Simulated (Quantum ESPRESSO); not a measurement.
# Moments of HoBRh3 from a parallel start

Wanted: the size of the moments of HoBRh3 in the parallel state.

Method: PBE with U = 6 eV on Ho f (atomic projectors); plane waves with SSSP 1.3 efficiency PBE potentials, no spin-orbit coupling, in Quantum ESPRESSO 7.5.

### 1. The structure

It takes space group Pm-3m (No. 221, cubic). Conventional cell: a = 4.160 Å, b = 4.160 Å, c = 4.160 Å, α = 90.00°, β = 90.00°, γ = 90.00°. Nearest to Ho lie 12 Rh at 2.94 Å and 8 B at 3.60 Å. B has 6 Rh at 2.08 Å and 8 Ho at 3.60 Å nearest. Rh has 2 B at 2.08 Å and 8 Rh at 2.94 Å and 4 Ho at 2.94 Å nearest. Farther neighbours are not listed.

Coordinates:

```cif
data_structure
_symmetry_space_group_name_H-M 'Pm-3m'
_symmetry_Int_Tables_number 221
_cell_length_a 4.1600
_cell_length_b 4.1600
_cell_length_c 4.1600
_cell_angle_alpha 90.000
_cell_angle_beta 90.000
_cell_angle_gamma 90.000
_cell_volume 71.99
loop_
_atom_site_label
_atom_site_type_symbol
_atom_site_symmetry_multiplicity
_atom_site_Wyckoff_symbol
_atom_site_fract_x
_atom_site_fract_y
_atom_site_fract_z
_atom_site_occupancy
Ho1 Ho 1 a 0.00000 0.00000 0.00000 1
B1 B 1 b 0.50000 0.50000 0.50000 1
Rh1 Rh 3 c 0.00000 0.50000 0.50000 1
```

The cell comes from the Crystallography Open Database.

### 2. Run 1, typed as ferro +

The signs are those of the starting moments on the seeded atoms, the atoms that are given a moment.

The input, pw.in:

```
&CONTROL
  calculation = 'scf'
  prefix = 'pwscf'
  outdir = './tmp'
  pseudo_dir = './pseudo'
  disk_io = 'nowf'
/
&SYSTEM
  ibrav = 0
  nat = 5
  ntyp = 3
  ecutwfc = 60
  ecutrho = 400
  nbnd = 50
  occupations = 'smearing'
  smearing = 'fd'
  degauss = 0.00367493
  nspin = 2
  starting_magnetization(1) = 0.1905
  starting_magnetization(2) = 0
  starting_magnetization(3) = 0
/
&ELECTRONS
  conv_thr = 1d-08
  electron_maxstep = 150
  mixing_beta = 0.3
/
ATOMIC_SPECIES
Ho    164.9303 Ho.paw.z_21.atompaw.wentzcovitch.v1.2.upf
B      10.8100 b_pbe_v1.4.uspp.F.UPF
Rh    102.9055 Rh_ONCV_PBE-1.0.oncvpsp.upf
CELL_PARAMETERS bohr
   7.8612606784    0.0000000000    0.0000000000
   0.0000000000    7.8612606784    0.0000000000
   0.0000000000    0.0000000000    7.8612606784
ATOMIC_POSITIONS crystal
Ho      0.0000000000    0.0000000000    0.0000000000
B       0.5000000000    0.5000000000    0.5000000000
Rh      0.0000000000    0.5000000000    0.5000000000
Rh      0.5000000000    0.0000000000    0.5000000000
Rh      0.5000000000    0.5000000000    0.0000000000
K_POINTS automatic
8 8 8 0 0 0
HUBBARD {atomic}
U Ho-4f 6.0000
```

Command:

```console
OMP_NUM_THREADS=1 mpirun -n 4 pw.x -nk 4 -in pw.in > pw.out
```

What it wrote:

```text
Program PWSCF v.7.5 starts

     file Ho.paw.z_21.atompaw.wentzcovitch.v1.2.upf: wavefunction(s)  6S 0P 5D 0D 4F 0F renormalized
     Message from routine setup:
     using ibrav=0 with symmetry is DISCOURAGED, use correct ibrav instead

     K-points division:     npool     =       4
     Subspace diagonalization in iterative solution of the eigenvalue problem:

     G-vector sticks info
     --------------------
     sticks:   dense  smooth     PW     G-vecs:    dense   smooth      PW
     Sum        1969    1185    349                65699    30551    4945

     Using Slab Decomposition

     bravais-lattice index     =            0
     lattice parameter (alat)  =       7.8613  a.u.
     unit-cell volume          =     485.8213 (a.u.)^3
     number of atoms/cell      =            5
     number of atomic types    =            3
     number of electrons       =        75.00
     number of Kohn-Sham states=           50
     kinetic-energy cutoff     =      60.0000  Ry
     charge density cutoff     =     400.0000  Ry
     scf convergence threshold =      1.0E-08
     mixing beta               =       0.3000
     number of iterations used =            8  plain     mixing
     Exchange-correlation= PBE
                           (   1   4   3   4   0   0   0)
     Hubbard projectors: atomic
     Hubbard parameters of DFT+U (Dudarev formulation) in eV:
     U(Ho-4f) =  6.0000

     Internal variables: lda_plus_u =T, lda_plus_u_kind = 0

     Internal variables: orbital_resolved =F, hub_pot_fix =F, apply_U = F

     celldm(1)=   7.861261  celldm(2)=   0.000000  celldm(3)=   0.000000
     celldm(4)=   0.000000  celldm(5)=   0.000000  celldm(6)=   0.000000

     crystal axes: (cart. coord. in units of alat)
               a(1) = (   1.000000   0.000000   0.000000 )
               a(2) = (   0.000000   1.000000   0.000000 )
               a(3) = (   0.000000   0.000000   1.000000 )

     reciprocal axes: (cart. coord. in units 2 pi/alat)
               b(1) = (  1.000000  0.000000  0.000000 )
               b(2) = (  0.000000  1.000000  0.000000 )
               b(3) = (  0.000000  0.000000  1.000000 )

     PseudoPot. # 1 for Ho read from file:
     Ho.paw.z_21.atompaw.wentzcovitch.v1.2.upf
     Pseudo is Projector augmented-wave + core cor, Zval = 21.0
     Generated using ATOMPAW code
     Shape of augmentation charge: BESSEL
     Using radial grid of 1114 points,  8 beta functions with:
                l(1) =   0
                l(2) =   0
                l(3) =   1
                l(4) =   1
                l(5) =   2
                l(6) =   2
                l(7) =   3
                l(8) =   3
     Q(r) pseudized with 0 coefficients

     PseudoPot. # 2 for B  read from file:
     b_pbe_v1.4.uspp.F.UPF
     Pseudo is Ultrasoft + core correction, Zval =  3.0
     Generated by new atomic code, or converted to UPF format
     Using radial grid of  781 points,  4 beta functions with:
                l(1) =   0
                l(2) =   0
                l(3) =   1
                l(4) =   1
     Q(r) pseudized with  8 coefficients,  rinner =    1.100   1.100   1.100

     PseudoPot. # 3 for Rh read from file:
     Rh_ONCV_PBE-1.0.oncvpsp.upf
     Pseudo is Norm-conserving, Zval = 17.0
     Generated using ONCVPSP code by D. R. Hamann
     Using radial grid of 1442 points,  6 beta functions with:
                l(1) =   0
                l(2) =   0
                l(3) =   1
                l(4) =   1
                l(5) =   2
                l(6) =   2

     atomic species   valence    mass     pseudopotential
     Ho               21.00   164.93030     Ho( 1.00)
     B                 3.00    10.81000     B ( 1.00)
     Rh               17.00   102.90550     Rh( 1.00)

     Starting magnetic structure
     atomic species   magnetization
     Ho              0.191
     B               0.000
     Rh              0.000

     48 Sym. Ops., with inversion, found

   Cartesian axes

     site n.     atom                  positions (alat units)
         1        Ho     tau(   1) = (   0.0000000   0.0000000   0.0000000  )
         2        B      tau(   2) = (   0.5000000   0.5000000   0.5000000  )
         3        Rh     tau(   3) = (   0.0000000   0.5000000   0.5000000  )
         4        Rh     tau(   4) = (   0.5000000   0.0000000   0.5000000  )
         5        Rh     tau(   5) = (   0.5000000   0.5000000   0.0000000  )

     number of k points=    35  Fermi-Dirac smearing, width (Ry)=  0.0037
                       cart. coord. in units 2pi/alat
        k(    1) = (   0.0000000   0.0000000   0.0000000), wk =   0.0019531
        k(    2) = (   0.0000000   0.0000000   0.1250000), wk =   0.0117188
        k(    3) = (   0.0000000   0.0000000   0.2500000), wk =   0.0117188
        k(    4) = (   0.0000000   0.0000000   0.3750000), wk =   0.0117188
        k(    5) = (   0.0000000   0.0000000  -0.5000000), wk =   0.0058594
        [... 30 further k-points ...]

     Dense  grid:    65699 G-vectors     FFT dimensions: (  54,  54,  54)

     Smooth grid:    30551 G-vectors     FFT dimensions: (  40,  40,  40)

     Generating pointlists ...
     new r_m :   0.2917 (alat units)  2.2930 (a.u.) for type    1
     new r_m :   0.2063 (alat units)  1.6214 (a.u.) for type    2
     new r_m :   0.2063 (alat units)  1.6214 (a.u.) for type    3

     Initial potential from superposition of free atoms

     starting charge      74.9941, renormalised to      75.0000

     STARTING HUBBARD OCCUPATIONS:

     =================== HUBBARD OCCUPATIONS ===================
     ------------------------ ATOM    1 ------------------------
     Tr[ns(  1)] (up, down, total) =   7.00000  3.00000 10.00000
     Atomic magnetic moment for atom   1 =   4.00000
     [... lines left out ...]
     Number of occupied Hubbard levels =   10.0000

     Atomic wfc used for Hubbard projectors are NOT orthogonalized

     Starting wfcs are   66 randomized atomic wfcs
     Checking if some PAW data can be deallocated...

     Self-consistent Calculation

     iteration #  1     ecut=    60.00 Ry     beta= 0.30
     Davidson diagonalization with overlap
     ethr =  1.00E-02,  avg # of iterations =  3.8

     =================== HUBBARD OCCUPATIONS ===================
     ------------------------ ATOM    1 ------------------------
     Tr[ns(  1)] (up, down, total) =   6.99938  1.97945  8.97883
     Atomic magnetic moment for atom   1 =   5.01993
     [... lines left out ...]
     Number of occupied Hubbard levels =    8.9788

     total energy              =   -1485.65992827 Ry
     estimated scf accuracy    <       2.09002625 Ry

     total magnetization       =     5.12 Bohr mag/cell
     absolute magnetization    =     5.27 Bohr mag/cell

     iteration #  2     ecut=    60.00 Ry     beta= 0.30
     Davidson diagonalization with overlap
     ethr =  2.79E-03,  avg # of iterations =  2.2

     total energy              =   -1485.95560432 Ry
     estimated scf accuracy    <      21.38788056 Ry

     total magnetization       =     0.47 Bohr mag/cell
     absolute magnetization    =     0.53 Bohr mag/cell

     iteration #  3     ecut=    60.00 Ry     beta= 0.30
     Davidson diagonalization with overlap
     ethr =  2.79E-03,  avg # of iterations =  2.0

     total energy              =   -1486.63574149 Ry
     estimated scf accuracy    <       0.28520052 Ry

     total magnetization       =     3.99 Bohr mag/cell
     absolute magnetization    =     4.02 Bohr mag/cell

     [... further iterations left out ...]

     iteration # 19     ecut=    60.00 Ry     beta= 0.30
     Davidson diagonalization with overlap
     ethr =  5.61E-10,  avg # of iterations =  3.0

     total energy              =   -1486.96860125 Ry
     estimated scf accuracy    <       0.00000010 Ry

     total magnetization       =     3.88 Bohr mag/cell
     absolute magnetization    =     4.27 Bohr mag/cell

     iteration # 20     ecut=    60.00 Ry     beta= 0.30
     Davidson diagonalization with overlap
     ethr =  1.27E-10,  avg # of iterations =  2.6

     total energy              =   -1486.96860145 Ry
     estimated scf accuracy    <       0.00000007 Ry

     total magnetization       =     3.88 Bohr mag/cell
     absolute magnetization    =     4.28 Bohr mag/cell

     iteration # 21     ecut=    60.00 Ry     beta= 0.30
     Davidson diagonalization with overlap
     ethr =  8.76E-11,  avg # of iterations =  2.7

     total energy              =   -1486.96860101 Ry
     estimated scf accuracy    <       0.00000004 Ry

     total magnetization       =     3.87 Bohr mag/cell
     absolute magnetization    =     4.28 Bohr mag/cell

     iteration # 22     ecut=    60.00 Ry     beta= 0.30
     Davidson diagonalization with overlap
     ethr =  5.79E-11,  avg # of iterations =  3.7

     Magnetic moment per site  (integrated on atomic sphere of radius R)
     atom   1 (R=0.292)  charge= 18.6846  magn=  4.0210
     atom   2 (R=0.206)  charge=  2.1137  magn=  0.0021
     atom   3 (R=0.206)  charge= 13.0508  magn= -0.0595
     atom   4 (R=0.206)  charge= 13.0508  magn= -0.0595
     atom   5 (R=0.206)  charge= 13.0508  magn= -0.0595

     End of self-consistent calculation

     =================== HUBBARD OCCUPATIONS ===================
     ------------------------ ATOM    1 ------------------------
     Tr[ns(  1)] (up, down, total) =   7.00240  3.03838 10.04078
     Atomic magnetic moment for atom   1 =   3.96403
     [... lines left out ...]
     Number of occupied Hubbard levels =   10.0408

     [... lines left out ...]
     the Fermi energy is    19.6021 ev

!    total energy              =   -1486.96860188 Ry
     estimated scf accuracy    <          9.1E-09 Ry
     smearing contrib. (-TS)   =      -0.00225791 Ry
     internal energy E=F+TS    =   -1486.96634397 Ry

     The total energy is F=E-TS. E is the sum of the following terms:
     one-electron contribution =    -330.51358003 Ry
     hartree contribution      =     207.58783130 Ry
     xc contribution           =     -99.66489159 Ry
     ewald contribution        =    -779.13374265 Ry
     Hubbard energy            =       0.00827884 Ry
     one-center paw contrib.   =    -485.25023984 Ry

     total magnetization       =     3.86 Bohr mag/cell
     absolute magnetization    =     4.29 Bohr mag/cell

     convergence has been achieved in  22 iterations

=------------------------------------------------------------------------------=
   JOB DONE.
=------------------------------------------------------------------------------=
```

Elapsed: 2.6 min, on 4 MPI ranks of Arm Neoverse V1, shared host; peak memory 1.2 GiB.

Spin moment in the atom's sphere by atom:

```
atom  spin moment in the atom's sphere (μB)
 Ho1                                   4.02
  B2                                   0.00
 Rh3                                  -0.06
 Rh4                                  -0.06
 Rh5                                  -0.06
```

Numbers from this step:

```yaml
smearing_term_ts: 0.03072 eV
magnetization: 3.865 μB
absolute_magnetization: 4.291 μB
final_state: ferromagnetic
```

### 3. Run 2, typed as no spin polarisation

Changes to pw.in since step 2:

```diff
@@ -13,3 +13,3 @@
   ecutrho = 400
-  nbnd = 50
+  nbnd = 48
   occupations = 'smearing'
@@ -17,6 +17,2 @@
   degauss = 0.00367493
-  nspin = 2
-  starting_magnetization(1) = 0.1905
-  starting_magnetization(2) = 0
-  starting_magnetization(3) = 0
 /
```

What it wrote:

```text
[banner, memory and clock lines left out]
Program PWSCF v.7.5 starts

     file Ho.paw.z_21.atompaw.wentzcovitch.v1.2.upf: wavefunction(s)  6S 0P 5D 0D 4F 0F renormalized
     Message from routine setup:
     using ibrav=0 with symmetry is DISCOURAGED, use correct ibrav instead

     bravais-lattice index     =            0
     lattice parameter (alat)  =       7.8613  a.u.
     unit-cell volume          =     485.8213 (a.u.)^3
     number of atoms/cell      =            5
     number of atomic types    =            3
     number of electrons       =        75.00
     number of Kohn-Sham states=           48
     kinetic-energy cutoff     =      60.0000  Ry
     charge density cutoff     =     400.0000  Ry
     scf convergence threshold =      1.0E-08
     mixing beta               =       0.3000
     number of iterations used =            8  plain     mixing
     Exchange-correlation= PBE
                           (   1   4   3   4   0   0   0)
     Hubbard projectors: atomic
     Hubbard parameters of DFT+U (Dudarev formulation) in eV:
     U(Ho-4f) =  6.0000

     Internal variables: lda_plus_u =T, lda_plus_u_kind = 0

     Internal variables: orbital_resolved =F, hub_pot_fix =F, apply_U = F

     celldm(1)=   7.861261  celldm(2)=   0.000000  celldm(3)=   0.000000
     celldm(4)=   0.000000  celldm(5)=   0.000000  celldm(6)=   0.000000

     crystal axes: (cart. coord. in units of alat)
               a(1) = (   1.000000   0.000000   0.000000 )
               a(2) = (   0.000000   1.000000   0.000000 )
               a(3) = (   0.000000   0.000000   1.000000 )

     reciprocal axes: (cart. coord. in units 2 pi/alat)
               b(1) = (  1.000000  0.000000  0.000000 )
               b(2) = (  0.000000  1.000000  0.000000 )
               b(3) = (  0.000000  0.000000  1.000000 )

     PseudoPot. # 1 for Ho read from file:
     Ho.paw.z_21.atompaw.wentzcovitch.v1.2.upf
     Pseudo is Projector augmented-wave + core cor, Zval = 21.0

     PseudoPot. # 2 for B  read from file:
     b_pbe_v1.4.uspp.F.UPF
     Pseudo is Ultrasoft + core correction, Zval =  3.0

     PseudoPot. # 3 for Rh read from file:
     Rh_ONCV_PBE-1.0.oncvpsp.upf
     Pseudo is Norm-conserving, Zval = 17.0

     atomic species   valence    mass     pseudopotential
     Ho               21.00   164.93030     Ho( 1.00)
     B                 3.00    10.81000     B ( 1.00)
     Rh               17.00   102.90550     Rh( 1.00)

     48 Sym. Ops., with inversion, found

   Cartesian axes

     site n.     atom                  positions (alat units)
         1        Ho     tau(   1) = (   0.0000000   0.0000000   0.0000000  )
         2        B      tau(   2) = (   0.5000000   0.5000000   0.5000000  )
         3        Rh     tau(   3) = (   0.0000000   0.5000000   0.5000000  )
         4        Rh     tau(   4) = (   0.5000000   0.0000000   0.5000000  )
         5        Rh     tau(   5) = (   0.5000000   0.5000000   0.0000000  )

     number of k points=    35  Fermi-Dirac smearing, width (Ry)=  0.0037
                       cart. coord. in units 2pi/alat
        k(    1) = (   0.0000000   0.0000000   0.0000000), wk =   0.0039062
        k(    2) = (   0.0000000   0.0000000   0.1250000), wk =   0.0234375
        k(    3) = (   0.0000000   0.0000000   0.2500000), wk =   0.0234375
        k(    4) = (   0.0000000   0.0000000   0.3750000), wk =   0.0234375
        k(    5) = (   0.0000000   0.0000000  -0.5000000), wk =   0.0117188
        [... 30 further k-points ...]

     Dense  grid:    65699 G-vectors     FFT dimensions: (  54,  54,  54)

     Smooth grid:    30551 G-vectors     FFT dimensions: (  40,  40,  40)

     Initial potential from superposition of free atoms

     starting charge      74.9941, renormalised to      75.0000

     STARTING HUBBARD OCCUPATIONS:

     =================== HUBBARD OCCUPATIONS ===================
     ------------------------ ATOM    1 ------------------------
     Tr[ns(  1)] =  10.00000
     [... lines left out ...]
     Number of occupied Hubbard levels =   10.0000

     Atomic wfc used for Hubbard projectors are NOT orthogonalized

     Starting wfcs are   66 randomized atomic wfcs
     Checking if some PAW data can be deallocated...

     Self-consistent Calculation

     iteration #  1     ecut=    60.00 Ry     beta= 0.30
     Davidson diagonalization with overlap
     ethr =  1.00E-02,  avg # of iterations =  2.4

     =================== HUBBARD OCCUPATIONS ===================
     ------------------------ ATOM    1 ------------------------
     Tr[ns(  1)] =  13.73700
     [... lines left out ...]
     Number of occupied Hubbard levels =   13.7370

     total energy              =   -1481.50528449 Ry
     estimated scf accuracy    <       7.22809380 Ry

     iteration #  2     ecut=    60.00 Ry     beta= 0.30
     Davidson diagonalization with overlap
     ethr =  9.64E-03,  avg # of iterations =  5.4

     total energy              =   -1486.10239989 Ry
     estimated scf accuracy    <     103.58772292 Ry

     [... further iterations left out ...]

     iteration # 33     ecut=    60.00 Ry     beta= 0.30
     Davidson diagonalization with overlap
     ethr =  4.84E-10,  avg # of iterations =  1.0

     total energy              =   -1486.48173201 Ry
     estimated scf accuracy    <       0.00000002 Ry

     iteration # 34     ecut=    60.00 Ry     beta= 0.30
     Davidson diagonalization with overlap
     ethr =  3.17E-11,  avg # of iterations =  1.6

     End of self-consistent calculation

     =================== HUBBARD OCCUPATIONS ===================
     ------------------------ ATOM    1 ------------------------
     Tr[ns(  1)] =  10.37618
     [... lines left out ...]
     Number of occupied Hubbard levels =   10.3762
     [... lines left out ...]
     the Fermi energy is    19.4458 ev

!    total energy              =   -1486.48173200 Ry
     estimated scf accuracy    <          7.4E-09 Ry
     smearing contrib. (-TS)   =      -0.01328271 Ry
     internal energy E=F+TS    =   -1486.46844929 Ry

     The total energy is F=E-TS. E is the sum of the following terms:
     one-electron contribution =    -331.91001283 Ry
     hartree contribution      =     208.88139635 Ry
     xc contribution           =     -99.46396856 Ry
     ewald contribution        =    -779.13374265 Ry
     Hubbard energy            =       0.31760128 Ry
     one-center paw contrib.   =    -485.15972289 Ry

     convergence has been achieved in  34 iterations
```

It took 1.8 min on 4 MPI ranks; peak memory 1.1 GiB.

Numbers from this step:

| Item | Value |
| --- | --- |
| smearing term TS | 0.1807 eV |
| final state | non-magnetic (no spin polarisation) |

### 4. Energies of the orders

An order is kept where moments of 0.15 μB or more survive with the typed signs; meshes match where a doubled cell samples the same k points as the first cell.

Orders:

| start | final state | typed order kept | energy over the lowest (meV a seeded atom) | largest site moment (μB) | net moment (μB a cell of the first run) | mesh matched | CPU time (s) |
| --- | --- | --- | --- | --- | --- | --- | --- |
| ferro + | ferromagnetic | yes | 0 | 4.021 | 3.865 | yes | 628.9 |
| no spin polarisation | non-magnetic | - | 6624 | 0 | 0 | yes | 442.1 |

### 5. Occupations of the corrected shells in the lowest state

Occupations of the Hubbard shells:

```
block  type  shell  spin  electrons                         occupation numbers
    1    Ho     4f    up      7.002  1.000 1.000 1.000 1.000 1.000 1.000 1.000
    1    Ho     4f  down      3.038  0.006 0.011 0.011 0.011 1.000 1.000 1.000
```

### 6. Outcome

```
state found                              : ferromagnetic (from ferro +)
largest site moment                      : 4.02 μB
state without moments (under the same U) : 6624 meV a seeded atom higher
```

Under a U the spinless run pays the Hubbard penalty of a partly filled shell, so its energy overstates what forming the moments gains. No opposed start was run, so this says nothing of the order that the crystal takes. Open 4f shells have many stationary orbital fillings, so the state need not be the lowest, and spin-only moments miss the orbital part.

[Logs and program files are shortened in this print: banners, set-up blocks, solver, clock and traceback lines can be left out without a mark of their own.]

[Logs are printed without paths, hosts, clocks, repeated set-up lines and the standing remarks that a program may print on its own settings, such as how far it seeks lower states.]

[Hosts, paths, dates, database ids (printed as entryN), source tags and the programs' standing remarks are cut or masked in the printed files.]

[Where a cell is said to come from a database of computed structures, the database is the Materials Project.]
